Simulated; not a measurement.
## CaWO4 (I4_1/a): the host for defect calculations

Aim: the runs on the perfect crystal CaWO4 (I4_1/a) that a defect calculation needs first.

Method: plane-wave PAW DFT, LDA; relaxation of the host's cell and atoms, in the first sound run; inputs show where later runs differ.

Most raw output is cut from this account.

### 1. Starting point

The structure is tetragonal, space group I4_1/a (No. 88). Conventional cell: a = 5.256 Å, b = 5.256 Å, c = 11.349 Å, α = 90.00°, β = 90.00°, γ = 90.00°. Ca has 8 O at 2.44 to 2.47 Å nearest. Nearest to W lie 4 O at 1.80 Å. O has 1 W at 1.80 Å and 2 Ca at 2.44 to 2.47 Å nearest. Farther neighbours and most contacts between anions are not listed.

### 2. Host cell relaxation

Cell and atoms are relaxed together, until forces and stress fall under their thresholds.

Input file cell/input.yaml:

```yaml
crystal:
  lattice:
    - [-2.6279967, 2.6279967, 5.6743406]
    - [2.6279967, -2.6279967, 5.6743406]
    - [2.6279967, 2.6279967, -5.6743406]
  atoms:
    - { symbol: Ca, position: [0.25, 0.75, 0.5] }
    - { symbol: Ca, position: [0.5, 0.5, 0.0] }
    - { symbol: W, position: [0.75, 0.25, 0.5] }
    - { symbol: W, position: [0.0, 0.0, 0.0] }
    - { symbol: O, position: [0.15531108, 0.75900123, 0.08703817] }
    - { symbol: O, position: [0.67196306, 0.06827291, 0.91296183] }
    - { symbol: O, position: [0.59468892, 0.49099877, 0.41296183] }
    - { symbol: O, position: [0.07803694, 0.18172709, 0.58703817] }
    - { symbol: O, position: [0.50900123, 0.92196306, 0.10369015] }
    - { symbol: O, position: [0.81827291, 0.40531108, 0.89630985] }
    - { symbol: O, position: [0.24099877, 0.32803694, 0.39630985] }
    - { symbol: O, position: [0.93172709, 0.84468892, 0.60369015] }
basis:
  ecutwfc: 420
  xc_grid: 2
hamiltonian:
  xc: lda
kpoints:
  mp_grid: { grid: [8, 8, 8] }
scf:
  occupations: { method: fixed }
  max_iter: 100
relax:
  f_tol: 0.005
  max_steps: 60
  cell: {}
output:
  forces: true
  stress: true
checkpoint:
  write: "../cell.run"
  compress: false
  write_wavefunctions: false
  write_every: 100000
```

The run is started by

```sh
$ dft run input.yaml --threads 4 --pin off --max-ram 7536MiB --backend cpu --events-out ev --progress --plain --runs-dir out
```

Wall time 35 s (4 threads of Intel Xeon 6975P-C (Granite Rapids), shared host); peak memory 1.1 GiB; 2.2 min of CPU time.

Step by step:

| step | energy less that of the first step (eV) | largest force component (eV/Å) | pressure (GPa) | volume (Å³) |
| --- | --- | --- | --- | --- |
| 1 | 0.0000 | 0.3030 | -7.43 | 156.76 |
| 2 | -0.2474 | 0.0715 | 2.13 | 144.77 |
| 3 | -0.2476 | 0.0281 | -0.08 | 147.14 |
| 4 | -0.2494 | 0.0013 | -0.03 | 146.92 |
| 5 | -0.2497 | 0.0016 | 0.01 | 146.87 |
| 6 | -0.2119 | 0.0011 | -0.43 | 146.87 |
| 7 | -0.2166 | 0.0220 | -0.13 | 146.12 |
| 8 | -0.2164 | 0.0011 | 0.00 | 146.19 |
| 9* | -0.2129 | 0.0011 | -0.02 | 146.19 |

Relaxation steps marked * repeat the geometry before them on a plane-wave basis chosen anew for their cell, so energy and pressure can jump there. The log counts 2 steps on a newly chosen plane-wave basis, not all of them marked here; energy and pressure can jump at such steps.

The run keeps the 8 symmetry operations that it works with, so distortions that break them were not tested.

| conventional cell, symmetrised | before | after | change |
| --- | --- | --- | --- |
| a (Å) | 5.256 | 5.152 | -2.0 % |
| b (Å) | 5.256 | 5.152 | -2.0 % |
| c (Å) | 11.349 | 11.014 | -2.9 % |
| volume (Å³/atom) | 13.06 | 12.18 | -6.7 % |

The atoms that moved most (Å, as changes of fractional coordinates times the final cell):

| atom | dx | dy | dz | length |
| --- | --- | --- | --- | --- |
| O6 | 0.038 | 0.004 | -0.025 | 0.045 |
| O12 | 0.004 | -0.038 | 0.025 | 0.045 |
| O10 | -0.004 | 0.038 | -0.025 | 0.045 |
| O7 | 0.038 | 0.004 | 0.025 | 0.045 |
| O11 | -0.004 | 0.038 | 0.025 | 0.045 |
| O8 | -0.038 | -0.004 | 0.025 | 0.045 |
| O5 | -0.038 | -0.004 | -0.025 | 0.045 |
| O9 | 0.004 | -0.038 | -0.025 | 0.045 |

This step gave:

* pressure: -0.02065 GPa

The relaxation ends with a largest force component of 0.0011 eV/Å and a pressure of -0.02 GPa.

### 3. Primitive cell on a dense mesh

A dense mesh gives the host's converged energy, against which the supercell's sampling is tested.

This step: plane-wave PAW DFT, LDA; single point of the host's primitive cell on a dense mesh.

Input file dense/input.yaml:

```yaml
crystal:
  lattice:
    - [-2.5761503404, 2.5761503404, 5.507061322]
    - [2.5761503404, -2.5761503404, 5.507061322]
    - [2.5761503404, 2.5761503404, -5.507061322]
  atoms:
    - { symbol: Ca, position: [0.25, 0.75, 0.5] }
    - { symbol: Ca, position: [0.5, 0.5, 0.0] }
    - { symbol: W, position: [0.75, 0.25, 0.5] }
    - { symbol: W, position: [0.0, 0.0, 0.0] }
    - { symbol: O, position: [0.1522359475, 0.7494308389, 0.07891404] }
    - { symbol: O, position: [0.6705167989, 0.0733219074, 0.92108596] }
    - { symbol: O, position: [0.5977640525, 0.5005691611, 0.42108596] }
    - { symbol: O, position: [0.0794832011, 0.1766780926, 0.57891404] }
    - { symbol: O, position: [0.4994308389, 0.9205167989, 0.0971948914] }
    - { symbol: O, position: [0.8233219074, 0.4022359475, 0.9028051086] }
    - { symbol: O, position: [0.2505691611, 0.3294832011, 0.4028051086] }
    - { symbol: O, position: [0.9266780926, 0.8477640525, 0.5971948914] }
basis:
  ecutwfc: 420
  xc_grid: 2
hamiltonian:
  xc: lda
kpoints:
  mp_grid: { grid: [8, 8, 8] }
scf:
  occupations: { method: fermi_dirac, width: 0.01 }
  max_iter: 80
```

Wall time 4 s (4 threads); peak memory 0.96 GiB; 15 s of CPU time.

### 4. Self-consistent run

This step: plane-wave PAW DFT, LDA; single point of the defect-free supercell, a test of its k-points.

System of this step: CaWO4 (I4_1/a). The cell holds 48 atoms: 8 Ca, 8 W and 32 O. Its edges and angles: a = 7.286 Å, b = 7.286 Å, c = 11.014 Å, α = 90.0°, β = 90.0°, γ = 90.0°.

Input file pristine.sampling/input.yaml:

```yaml
crystal:
  lattice:
    - [5.1523006809, 5.1523006809, 0.0]
    - [-5.1523006809, 5.1523006809, 0.0]
    - [0.0, 0.0, 11.0141226439]
  atoms:
    - { symbol: Ca, position: [0.25, 0.25, 0.75] }
    - { symbol: Ca, position: [0.25, 0.75, 0.25] }
    - { symbol: Ca, position: [0.75, 0.25, 0.25] }
    - { symbol: Ca, position: [0.75, 0.75, 0.75] }
    - { symbol: Ca, position: [0.0, 0.0, 0.5] }
    - { symbol: Ca, position: [0.0, 0.5, 0.0] }
    - { symbol: Ca, position: [0.5, 0.0, 0.0] }
    - { symbol: Ca, position: [0.5, 0.5, 0.5] }
[... 36 atom lines left out ...]
    - { symbol: O, position: [0.2985974457, 0.03945702, 0.5886236268] }
    - { symbol: O, position: [0.2985974457, 0.53945702, 0.0886236268] }
    - { symbol: O, position: [0.7985974457, 0.03945702, 0.0886236268] }
    - { symbol: O, position: [0.7985974457, 0.53945702, 0.5886236268] }
basis:
  ecutwfc: 420
  xc_grid: 2
hamiltonian:
  xc: lda
kpoints:
  mp_grid: { grid: [1, 1, 1] }
scf:
  occupations: { method: fermi_dirac, width: 0.01 }
  max_iter: 80
```

It took 1.3 s on 4 threads; peak memory 0.83 GiB.

This step gave:

| Property | Result |
| --- | --- |
| energy over dense mesh | 0.01789 eV/atom |

### 5. Defect free supercell relaxed from its symmetric sites

This cell, the one that will hold the defects, is built from the relaxed host. Its coarser k-points can move the atoms a little, so it is relaxed from the symmetric sites, as the reference for the test of stability.

This step: plane-wave PAW DFT, LDA; relaxation of the defect-free supercell from its symmetric sites.

pristine.symmetric/input.yaml, as its differences from pristine.sampling/input.yaml of step 4:

```diff
@@ -64 +64,12 @@
   max_iter: 80
+output:
+  forces: true
+relax:
+  f_tol: 0.01
+  max_steps: 60
+  escape_saddle: false
+checkpoint:
+  write: "../pristine.symmetric.run"
+  compress: false
+  write_wavefunctions: false
+  write_every: 100000
```

Wall time 3 s (4 threads); peak memory 0.86 GiB; 10 s of CPU time.

Step by step:

| step | energy less that of the first step (eV) | largest force component (eV/Å) |
| --- | --- | --- |
| 1 | 0.0000 | 0.0389 |
| 2 | -0.0053 | 0.0263 |
| 3 | -0.0061 | 0.0085 |

Forces are held to the 32 operations that the run works with; a distortion that breaks them can't arise in this run.

The atoms that moved most (Å):

| atom | dx | dy | dz | length |
| --- | --- | --- | --- | --- |
| O44 | 0.005 | -0.009 | -0.001 | 0.011 |
| O24 | -0.009 | -0.005 | 0.001 | 0.011 |
| O40 | 0.005 | -0.009 | 0.001 | 0.011 |
| O38 | 0.005 | -0.009 | 0.001 | 0.011 |
| O46 | -0.005 | 0.009 | -0.001 | 0.011 |
| O20 | 0.009 | 0.005 | 0.001 | 0.011 |
| O34 | -0.005 | 0.009 | 0.001 | 0.011 |
| O47 | -0.005 | 0.009 | -0.001 | 0.011 |

### 6. Defect free supercell relaxed from displaced atoms

This step: plane-wave PAW DFT, LDA; relaxation of the defect-free supercell from random displacements, a test of the host's stability.

pristine.rattled/input.yaml, as its differences from pristine.symmetric/input.yaml of step 5:

```diff
@@ -68,6 +68,6 @@
   f_tol: 0.01
-  max_steps: 60
-  escape_saddle: false
+  max_steps: 120
+  random_displacement: { amplitude: 0.08, seed: 57 }
 checkpoint:
-  write: "../pristine.symmetric.run"
+  write: "../pristine.rattled.run"
   compress: false
```

It took 7 s on 4 threads; peak memory 0.87 GiB; 24 s of CPU time.

The steps of the relaxation:

| step | energy less that of the first step (eV) | largest force component (eV/Å) |
| --- | --- | --- |
| 1 | 0.0000 | 7.3872 |
| 2 | -2.6296 | 1.5165 |
| 3 | -3.2283 | 0.0577 |
| 4 | -3.2283 | 0.0577 |
| 5 | -3.2343 | 0.0056 |
| 6 | -3.2343 | 0.0056 |

The atoms that moved most (Å, from the sites as typed, ahead of the random displacement, the mean shift of all atoms taken out):

| atom | dx | dy | dz | length |
| --- | --- | --- | --- | --- |
| O28 | -0.012 | -0.005 | 0.000 | 0.013 |
| O36 | -0.007 | 0.011 | 0.001 | 0.013 |
| O25 | -0.011 | -0.006 | -0.001 | 0.013 |
| O17 | 0.011 | 0.006 | 0.000 | 0.013 |
| O22 | -0.011 | -0.005 | 0.001 | 0.012 |
| O30 | 0.011 | 0.005 | -0.001 | 0.012 |
| O20 | 0.011 | 0.005 | 0.000 | 0.012 |
| O42 | 0.005 | -0.011 | -0.001 | 0.012 |

The relaxation ends 67 meV an atom lower than the displaced start, with a largest force component of 0.0056 eV/Å.

### 7. Results

- primitive cell vectors, lengths: 6.603, 6.603, 6.603 Å
- supercell relaxed in its symmetry less the displaced and relaxed one: 0.000 eV
- energy an atom at the zone centre alone less that on the dense mesh: 0.018 eV

Step 2: From the first step to the last the energy fell by 0.213 eV, across changes of basis, and the largest move was 0.045 Å (O6 and 7 other atoms alike). Step 5: First to last step the energy falls by 0.006 eV; the largest move, 0.011 Å, is that of O44 and 31 other atoms alike. Step 6: The energy fell by 3.234 eV from the randomly displaced start; against the sites as typed, O28 ends farthest off, by 0.01 Å, once the mean shift is taken out. The displaced cell ends within 0.01 eV of the symmetric one relaxed in its symmetry, so no lower structure shows in this supercell. All at zero temperature.

[Logs are printed without paths, hosts, clocks, repeated set-up lines and the standing remarks that a program may print on its own settings, such as how far it seeks lower states.]

[Hosts, paths, dates, database ids (printed as entryN), source tags and the programs' standing remarks are cut or masked in the printed files.]

[Runs of the host that timed out are not shown.]

[For some hosts the program warned that the k-mesh of the response run may be too coarse for force constants and the static dielectric constant; such warnings are not always shown.]
